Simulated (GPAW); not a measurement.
# C K-edge XANES of C on a Si site in ScSi2, part 2 of 3

Aim: near-edge spectra at the defect, next to it and farther off in C on a Si site in ScSi2.

GPAW 26.7.0; X-ray absorption from dipole matrix elements to empty bands, plane-wave PAW PBE.

So far. Step 3 (The field without a hole): The mesh shows no gap, so the system is treated as a metal and the core electron is put at the Fermi level (neutral cell).

## Step 5: Spectrum with XCH, C atom 7

The holes are 6.3 Å apart. In GPAW the data set carries the hole's charge, so charge=0 means a charged cell and charge=-1 a neutral one. The excited electron is kept in the cell, where it fills the lowest empty states and screens the hole. After the field has converged, empty bands are computed with the density fixed and the dipole matrix elements are summed.

The absorber has 3 Si at 1.86 Å (trigonal planar; the defect atom itself).

Contents of xas.py:

```python
import numpy as np
from ase import Atoms
from ase.parallel import parprint, paropen
from gpaw import GPAW, PW, FermiDirac, Mixer, MixerDif, setup_paths
from gpaw.test import gen
setup_paths.insert(0, '.')
gen('C', name='fch1s', xcname='PBE', corehole=(1, 0, 1), write_xml=True)
from gpaw.mpi import world
world.barrier()

atoms = Atoms('Sc6CSi11',
    cell=[[-5.49, 3.16965298, 0],
     [-5.49, -3.16965298, 0],
     [0, 0, 7.74]],
    scaled_positions=[[0.9999994, 0.0103195, 0.9956877],
     [0.343654, 0.3230124, 0.9956876],
     [0.9999994, 0.0103195, 0.5043123],
     [0.6563473, 0.6666667, 0.9956881],
     [0.343654, 0.3230124, 0.5043124],
     [0.6563473, 0.6666667, 0.5043119],
     [0.9999983, 0.6666686, 0.25],
     [0.3333336, 0.0000002, 0.25],
     [0.0000003, 0.6666663, 0.75],
     [0.666667, 0.3333325, 0.25],
     [0.3333329, 0.9999999, 0.75],
     [0.6666667, 0.3333337, 0.75],
     [0.2933958, 0.666667, 0.25],
     [0.706604, 0.9600628, 0.25],
     [0.3336754, 0.6666664, 0.75],
     [0.9999994, 0.3732713, 0.25],
     [0.6663252, 0.0003416, 0.75],
     [0, 0.3329915, 0.75]],
    pbc=True)
atoms.calc = calc = GPAW(legacy_gpaw=True, mode=PW(400, force_complex_dtype=True), xc='PBE', setups={6: 'fch1s'},
    kpts={'size': (3, 3, 2), 'gamma': True}, occupations=FermiDirac(0.1),
    charge=-1, mixer=Mixer(0.1, 5, 50), maxiter=150,
    convergence={'density': 0.0001, 'eigenstates': 1e-6}, txt='scf.txt')
energy = atoms.get_potential_energy() + calc.get_reference_energy()
ef = calc.get_fermi_level()
out = dict(energy=energy, fermi=ef, forces=atoms.get_forces().tolist())
parprint(f'all-electron energy {energy:.4f} eV, Fermi level {ef:.4f} eV')
ev = np.array([[calc.get_eigenvalues(k, s) for k in range(len(calc.get_ibz_k_points()))] for s in range(calc.get_number_of_spins())])
out['homo'], out['lumo'], out['counts'] = ev[ev < ef].max(), ev[ev > ef].min(), sorted(set((ev < ef).sum((0, 2)).tolist()))
out['filled'] = (ev[:, 0] < ef).sum(1).tolist()

from ase.units import Ha
from gpaw.xas import dipole_matrix_elements
nb = int(calc.get_number_of_electrons() / 2) + 157
top, nb = nb, nb + 8 + nb // 12
nscf = calc.fixed_density(kpts={'size': (4, 4, 3), 'gamma': True}, nbands=nb,
    convergence={'bands': top, 'eigenstates': 5e-3}, maxiter=60, txt='nscf.txt')
cell = atoms.cell.array
ops = [cell.T @ U.T @ np.linalg.inv(cell.T) for U in nscf.wfs.kd.symmetry.op_scc]
E = np.arange(-6, 28, 0.1)
fwhm = np.interp(E, [4, 25], [0.9, 3.5])
Y, X, zero, highest = 0, 0, 1e9, 1e9
for spin in range(nscf.get_number_of_spins()):
    wfs = nscf.wfs
    mine = wfs.bd.get_slice()  # this rank's bands
    A = dipole_matrix_elements(wfs.setups[6])
    eps = np.zeros((wfs.kd.nibzkpts, nb))
    d = np.zeros((3, A.shape[1], wfs.kd.nibzkpts, nb), complex)
    for kpt in wfs.kpt_u:
        if kpt.s == spin and 6 in kpt.P_ani:
            eps[kpt.k, mine] = kpt.eps_n * Ha
            d[:, :, kpt.k, mine] = (kpt.weight * wfs.nspins / 2) ** 0.5 * np.inner(A, kpt.P_ani[6])
    world.sum(eps)
    world.sum(d)
    T = np.einsum('amkn,bmkn->abkn', d, d.conj()).real
    T = sum(np.einsum('ai,ijkn,bj->abkn', R, T, R) for R in ops) / len(ops)
    empty = eps > ef
    zero, highest = min(zero, eps[empty].min()), min(highest, eps[:, top - 1].min())
    lines = [(eps, T, empty)] if spin == 0 else lines + [(eps, T, empty)]
for eps, T, empty in lines:
    f = np.einsum('aakn->akn', T).reshape(3, -1)
    x = eps.ravel() - zero
    w = np.interp(x, E, fwhm) / 2.35482
    g = np.exp(-0.5 * ((E[:, None] - x) / w) ** 2) / (w * (2 * np.pi) ** 0.5)
    Y = Y + (f * empty.ravel()) @ g.T
    X = X + (f * ~empty.ravel()) @ g.T
out.update(E=E.round(2).tolist(), xas=Y.tolist(), xes=X.tolist(), zero=zero, valid=highest - zero, nk=len(eps), nb=nb)
for i in range(0, len(E), 10):
    parprint(f'{E[i]:7.2f}', *(f'{v:10.3e}' for v in Y[:, i]))
import json
with paropen('out.json', 'w') as f:
    json.dump(out, f)
```

Started as:

```bash
OMP_NUM_THREADS=1 mpirun -n 4 gpaw python xas.py
```

Numbers of over 12 decimals in the logs are rounded to 6 here.

The program printed:

```text
Input parameters:
  charge: -1
  convergence: {density: 0.0001,
                eigenstates: 1e-06}
  kpts: {gamma: True,
         size: (3, 3, 2)}
  maxiter: 150
  mixer: {backend: pulay,
          beta: 0.1,
          method: separate,
          nmaxold: 5,
          weight: 50}
  mode: {ecut: 400.0,
         force_complex_dtype: True,
         name: pw}
  occupations: {fixmagmom: False,
                name: fermi-dirac,
                width: 0.1}
  setups: {6: fch1s}
  xc: PBE

Initialize ...

[... PAW data sets ...]

Reference energy: -212206.341709  # eV

Spin-paired calculation

[... convergence settings ...]
Symmetries present (total): 1
  [... symmetry matrices ...]

18 k-points: 3 x 3 x 2 Monkhorst-Pack grid + [0.000000,0.000000,1/4]
10 k-points in the irreducible part of the Brillouin zone
       k-points in crystal coordinates                weights
   0:     0.00000000    0.00000000    0.00000000          1/18
   1:     0.00000000    0.00000000    0.50000000          1/18
   2:     0.00000000    0.33333333    0.00000000          2/18
   3:     0.00000000    0.33333333    0.50000000          2/18
   4:     0.33333333   -0.33333333    0.00000000          2/18
   5:     0.33333333   -0.33333333    0.50000000          2/18
   6:     0.33333333    0.00000000    0.00000000          2/18
   7:     0.33333333    0.00000000    0.50000000          2/18
   8:     0.33333333    0.33333333    0.00000000          2/18
   9:     0.33333333    0.33333333    0.50000000          2/18

Wave functions: Plane wave expansion
  Cutoff energy: 400.000 eV
  Number of coefficients (min, max): 4842, 4922
  Pulay-stress correction: 0.000000 eV/Ang^3 (de/decut=0.000000)
  Using FFTW library
  Wavefunction extrapolation:
    Improved wavefunction reuse through dual PAW basis

Occupation numbers: Fermi-Dirac:
  width: 0.1000  # eV

Eigensolver
   Davidson(niter=2)

Densities:
  Coarse grid: 30*30*36 grid
  Fine grid: 60*60*72 grid
  Total Charge: 0.000000

Density mixing:
  Method: separate
  Backend: pulay
  Linear mixing parameter: 0.1
  old densities: 5
  Width of damping distribution: 1.1
  Damping of long wavelength oscillations: 50

[... Hamiltonian set-up ...]
Number of atoms: 18
Number of atomic orbitals: 126
Number of bands in calculation: 73
Number of valence electrons: 115
Bands to converge: occupied

... initialized

Initializing position-dependent things.

Density initialized from atomic densities
Creating initial wave functions:
  73 bands from LCAO basis set

                    Sc

             Sc       Sc
                  Si    Si
                    Sc
            Si   Si  Si   Si
             Sc       Sc

         C    Si  Si       Si
        Si
                 Si

Atomic positions and initial magnetic moments

Positions:
   0 Sc    -5.546651    3.136942    7.706623    ( 0.0000,  0.0000,  0.0000)
   1 Sc    -3.659999    0.065427    7.706622    ( 0.0000,  0.0000,  0.0000)
   2 Sc    -5.546651    3.136942    3.903377    ( 0.0000,  0.0000,  0.0000)
   3 Sc    -7.263347   -0.032709    7.706626    ( 0.0000,  0.0000,  0.0000)
   4 Sc    -3.659999    0.065427    3.903378    ( 0.0000,  0.0000,  0.0000)
   5 Sc    -7.263347   -0.032709    3.903374    ( 0.0000,  0.0000,  0.0000)
   6 C     -9.150001    1.056539    1.935000    ( 0.0000,  0.0000,  0.0000)
[...]
15 Si    -7.539256    1.986511    1.935000    ( 0.0000,  0.0000,  0.0000)
  16 Si    -3.660001    2.110937    5.805000    ( 0.0000,  0.0000,  0.0000)
  17 Si    -1.828123   -1.055468    5.805000    ( 0.0000,  0.0000,  0.0000)

Unit cell:
           periodic     x           y           z      points  spacing
  1. axis:    yes   -5.490000    3.169653    0.000000    30     0.1830
  2. axis:    yes   -5.490000   -3.169653    0.000000    30     0.1830
  3. axis:    yes    0.000000    0.000000    7.740000    36     0.2150

  Lengths:   6.339306   6.339306   7.740000
  Angles:   90.000000  90.000000  60.000000

Effective grid spacing dv^(1/3) = 0.2026

iter:   1  -129.304242
iter:   2  -116.430130   +0.46  -1.02
iter:   3  -113.943823   +0.11  -1.21
iter:   4  -113.556599   -0.46  -1.30
iter:   5  -113.707752   -0.89  -1.44
iter:   6  -113.786004   -1.32  -1.48
iter:   7  -114.107850   -1.21  -1.51
iter:   8  -113.982400   -1.79  -2.06
iter:   9  -113.967157   -1.91  -2.23
iter:  10  -113.970499c  -2.19  -2.40
iter:  11  -113.969772c  -2.34  -2.53
iter:  12  -113.972148c  -2.62  -2.94
iter:  13  -113.972703c  -3.01  -3.07
iter:  14  -113.973600c  -3.24  -3.15
iter:  15  -113.973963c  -3.57  -3.29
iter:  16  -113.974140c  -3.83  -3.50
iter:  17  -113.974181c  -4.06  -3.57
iter:  18  -113.974202c  -4.30  -3.87
iter:  19  -113.974237c  -4.51  -4.14c
iter:  20  -113.974264c  -4.72  -4.16c
iter:  21  -113.974277c  -4.98  -4.22c
iter:  22  -113.974286c  -5.23  -4.41c
iter:  23  -113.974294c  -5.31  -4.52c
iter:  24  -113.974307c  -5.46  -4.60c
iter:  25  -113.974315c  -5.72  -4.79c
iter:  26  -113.974316c  -6.00c -4.89c

Converged after 26 iterations.

Dipole moment: (-2.175524, -1.255218, 3.653217) |e|*Ang

Energy contributions relative to reference atoms: (reference = -212206.341709)

Kinetic:       +189.503492
Potential:     -146.460288
External:        +0.000000
XC:            -157.532059
Entropy (-ST):   -0.222610
Local:           +0.625844
SIC:             +0.000000
--------------------------
Free energy:   -114.085621
Extrapolated:  -113.974316

Showing only first 2 kpts
 Kpt  Band  Eigenvalues  Occupancy
  0    55      8.59415    1.99951
  0    56      9.91226    0.01533
  0    57      9.91227    0.01533
  0    58      9.94692    0.01086

  1    55      9.30474    1.54120
  1    56      9.30475    1.54119
  1    57      9.49532    0.66625
[...]
Fermi level: 9.42591

No gap
No difference between direct/indirect transitions

Forces in eV/Ang:
  0 Sc   -0.28369   -0.16380   -0.13941
  1 Sc   -0.00000    0.32751   -0.13932
  2 Sc   -0.28369   -0.16380    0.13941
  3 Sc    0.28370   -0.16382   -0.13943
  4 Sc   -0.00000    0.32751    0.13932
  5 Sc    0.28370   -0.16382    0.13943
  6 C    -0.00002    0.00015   -0.00000
[...]
15 Si   -0.40588   -0.23422    0.00000
 16 Si    0.00004   -0.08974   -0.00000
 17 Si    0.07766    0.04484    0.00000
Scalar-relativistic atomic PBE calculation for C (Carbon, Z=6)
Core hole in 1s state (1s occupation: 1.0)
300 radial gridpoints.
|------------------------------------------------|
|------------------------------------------------|
[... the atom generator's iteration count ...]

Energy contributions:
-------------------------
Kinetic:      +26.485384
XC:            -3.485579
Potential:    -49.578981
-------------------------
Total:        -26.579177

state      eigenvalue         ekin         rmax
-----------------------------------------------
1s^1.0 :   -12.360196    17.354082        0.168
2s^2.0 :    -1.099219     2.380344        1.061
2p^2.0 :    -0.784094     2.185307        0.924
-----------------------------------------------
(units: Bohr and Hartree)

Generating PAW setup
Kinetic energy of the core from tauc = 17.362309
Cutoffs:
rc(s)=1.200
rc(p)=1.200
rc(d)=1.200
rc(vbar)=1.080
rc(comp)=1.200
rc(nct)=1.200

Kinetic energy of the core states: 17.354082
Charge: 1.0
Core electrons: 1.0
Valence electrons: 4.0
Pseudo-core charge: 0.009353
Shape function alpha=6.944
Pseudo-electron charge 3.959458
state    eigenvalue         norm
--------------------------------
2s(2) :    -1.099219     1.082315
*s    :    -0.099219
2p(2) :    -0.784094     0.892738
*p    :     0.215906
*d    :     0.000000
--------------------------------

Diagonalizing with gridspacing h=0.050

state   all-electron     PAW
-------------------------------
2s:      -1.099219    -1.100079
2p:      -0.784094    -0.785584
*d:                   -0.070724
*f:                   -0.014625
-------------------------------
all-electron energy -212320.3160 eV, Fermi level 9.4259 eV
[...]
25.00  1.993e-04  1.993e-04  1.349e-04
  26.00  1.695e-04  1.695e-04  1.198e-04
  27.00  1.434e-04  1.434e-04  1.104e-04
```

The job ended after 3.4 min (4 MPI ranks of AMD EPYC 7R43, shared host; peak memory 0.52 GiB; 13 min of CPU time).

The C K spectrum, C atom 7, excited-electron core hole (neutral cell) (energy from the lowest empty level; intensity scaled to a mean of 1 over the first 20 eV):

```
E (eV)  isotropic  ε ∥ x  ε ∥ z
  -2.0       0.00   0.00   0.00
  -1.5       0.00   0.00   0.00
  -1.0       0.01   0.01   0.00
  -0.5       0.15   0.20   0.06
   0.0       0.69   0.87   0.34
   0.5       1.28   1.54   0.76
   1.0       1.73   1.85   1.49
   1.5       1.98   1.76   2.43
   2.0       1.98   1.55   2.84
   2.5       1.85   1.33   2.89
   3.0       1.47   1.03   2.35
   3.5       1.35   1.11   1.82
   4.0       1.43   1.52   1.24
   4.5       1.26   1.36   1.05
   5.0       0.83   0.90   0.68
   5.5       0.62   0.69   0.48
   6.0       0.64   0.71   0.49
   6.5       0.79   0.91   0.54
   7.0       0.87   0.99   0.63
   7.5       0.80   0.85   0.69
   8.0       0.73   0.73   0.73
   8.5       0.76   0.73   0.81
   9.0       0.83   0.81   0.87
   9.5       0.86   0.86   0.85
  10.0       0.89   0.96   0.76
  10.5       1.02   1.20   0.65
  11.0       1.18   1.50   0.54
  11.5       1.24   1.62   0.50
  12.0       1.17   1.47   0.56
  12.5       1.01   1.17   0.68
  13.0       0.86   0.88   0.81
  13.5       0.74   0.67   0.89
  14.0       0.66   0.55   0.89
  14.5       0.63   0.53   0.84
  15.0       0.66   0.60   0.79
  15.5       0.73   0.70   0.78
  16.0       0.79   0.80   0.77
  16.5       0.81   0.85   0.73
  17.0       0.80   0.86   0.67
  17.5       0.77   0.85   0.62
  18.0       0.76   0.84   0.60
  18.5       0.77   0.84   0.62
  19.0       0.79   0.86   0.65
  19.5       0.82   0.89   0.68
  20.0       0.85   0.94   0.69
  20.5       0.89   0.99   0.69
  21.0       0.92   1.04   0.68
  21.5       0.94   1.07   0.69
  22.0       0.95   1.07   0.70
  22.5       0.94   1.06   0.70
  23.0       0.91   1.02   0.70
  23.5       0.88   0.99   0.67
  24.0       0.84   0.94   0.64
  24.5       0.79   0.89   0.60
  25.0       0.74   0.83   0.56
  25.5       0.69   0.77   0.53
```

Main maxima below 24 eV (height): 1.7 eV (2.00), 4.1 eV (1.43), 7.0 eV (0.87), 11.5 eV (1.24), 16.5 eV (0.81) and 21.9 eV (0.95). A K edge sees empty p states on the absorber.

The total-energy difference is 289.66 eV. One term is added: -6.71 eV, since the hole is spin-paired here and a spin-polarised one costs that much less in the free atom (computed apart). The photon energy is then 282.95 eV. The functional leaves an error of a few eV in such absolute values.

## Step 6: Cell without a hole, the energy reference

The absorbing element, whose data set is made anew, changes for the next run, so it gets a reference energy of its own.

Contents of scf.py:

```python
import numpy as np
from ase import Atoms
from ase.parallel import parprint, paropen
from gpaw import GPAW, PW, FermiDirac, Mixer, MixerDif, setup_paths
from gpaw.test import gen
setup_paths.insert(0, '.')
gen('Si', name='nch1s', xcname='PBE', corehole=(1, 0, 0), write_xml=True)
from gpaw.mpi import world
world.barrier()

atoms = Atoms('Sc6CSi11',
    cell=[[-5.49, 3.16965298, 0],
     [-5.49, -3.16965298, 0],
     [0, 0, 7.74]],
    scaled_positions=[[0.9999994, 0.0103195, 0.9956877],
     [0.343654, 0.3230124, 0.9956876],
     [0.9999994, 0.0103195, 0.5043123],
     [0.6563473, 0.6666667, 0.9956881],
     [0.343654, 0.3230124, 0.5043124],
     [0.6563473, 0.6666667, 0.5043119],
     [0.9999983, 0.6666686, 0.25],
     [0.3333336, 0.0000002, 0.25],
     [0.0000003, 0.6666663, 0.75],
     [0.666667, 0.3333325, 0.25],
     [0.3333329, 0.9999999, 0.75],
     [0.6666667, 0.3333337, 0.75],
     [0.2933958, 0.666667, 0.25],
     [0.706604, 0.9600628, 0.25],
     [0.3336754, 0.6666664, 0.75],
     [0.9999994, 0.3732713, 0.25],
     [0.6663252, 0.0003416, 0.75],
     [0, 0.3329915, 0.75]],
    pbc=True)
atoms.calc = calc = GPAW(legacy_gpaw=True, mode=PW(400, force_complex_dtype=True), xc='PBE', setups={13: 'nch1s'},
    kpts={'size': (3, 3, 2), 'gamma': True}, occupations=FermiDirac(0.1),
    charge=0, mixer=Mixer(0.1, 5, 50), maxiter=150,
    convergence={'density': 0.0001, 'eigenstates': 1e-6}, txt='scf.txt')
energy = atoms.get_potential_energy() + calc.get_reference_energy()
ef = calc.get_fermi_level()
out = dict(energy=energy, fermi=ef, forces=atoms.get_forces().tolist())
parprint(f'all-electron energy {energy:.4f} eV, Fermi level {ef:.4f} eV')
ev = np.array([[calc.get_eigenvalues(k, s) for k in range(len(calc.get_ibz_k_points()))] for s in range(calc.get_number_of_spins())])
out['homo'], out['lumo'], out['counts'] = ev[ev < ef].max(), ev[ev > ef].min(), sorted(set((ev < ef).sum((0, 2)).tolist()))
out['filled'] = (ev[:, 0] < ef).sum(1).tolist()
import json
with paropen('out.json', 'w') as f:
    json.dump(out, f)
```

Started as:

```bash
OMP_NUM_THREADS=1 mpirun -n 4 gpaw python scf.py
```

The program printed:

```text
Input parameters:
  convergence: {density: 0.0001,
                eigenstates: 1e-06}
  kpts: {gamma: True,
         size: (3, 3, 2)}
  maxiter: 150
  mixer: {backend: pulay,
          beta: 0.1,
          method: separate,
          nmaxold: 5,
          weight: 50}
  mode: {ecut: 400.0,
         force_complex_dtype: True,
         name: pw}
  occupations: {fixmagmom: False,
                name: fermi-dirac,
[...]
3s(2) :    -0.397334     1.109262
*s    :     0.602666
3p(2) :    -0.149969     1.005769
*p    :     0.850031
*d    :     0.000000
--------------------------------

Diagonalizing with gridspacing h=0.050

state   all-electron     PAW
-------------------------------
3s:      -0.397334    -0.397486
3p:      -0.149969    -0.150100
*d:                    0.031888
*f:                    0.068154
-------------------------------
all-electron energy -212609.9735 eV, Fermi level 9.3780 eV
[key lines of the parts left out:]
Converged after 24 iterations.
Dipole moment: (-2.071591, -1.195298, 3.699187) |e|*Ang
Free energy:    -99.400300
Fermi level: 9.37801
```

Run time: 56 s. Hardware: 4 MPI ranks; peak memory 0.26 GiB; 3.7 min of CPU time.

Reference energy: -212609.973 eV with the cores included.

(Continued in part 3 of 3.)

[Banner, clock and machine lines of the logs are left out without a mark of their own.]

[Logs are printed without paths, hosts, clocks, repeated set-up lines and the standing remarks that a program may print on its own settings, such as how far it seeks lower states.]

[Hosts, paths, dates, database ids (printed as entryN), source tags and the programs' standing remarks are cut or masked in the printed files.]

[Lists of maxima count a maximum above −3 eV only where it reaches 4 % of the highest in the window and stands out from its surroundings by 2 % of it (1.5 % where it reaches 55 %); shoulders and weaker maxima are passed over, and of the rest the first, up to two pre-edge ones and the few strongest are named.]
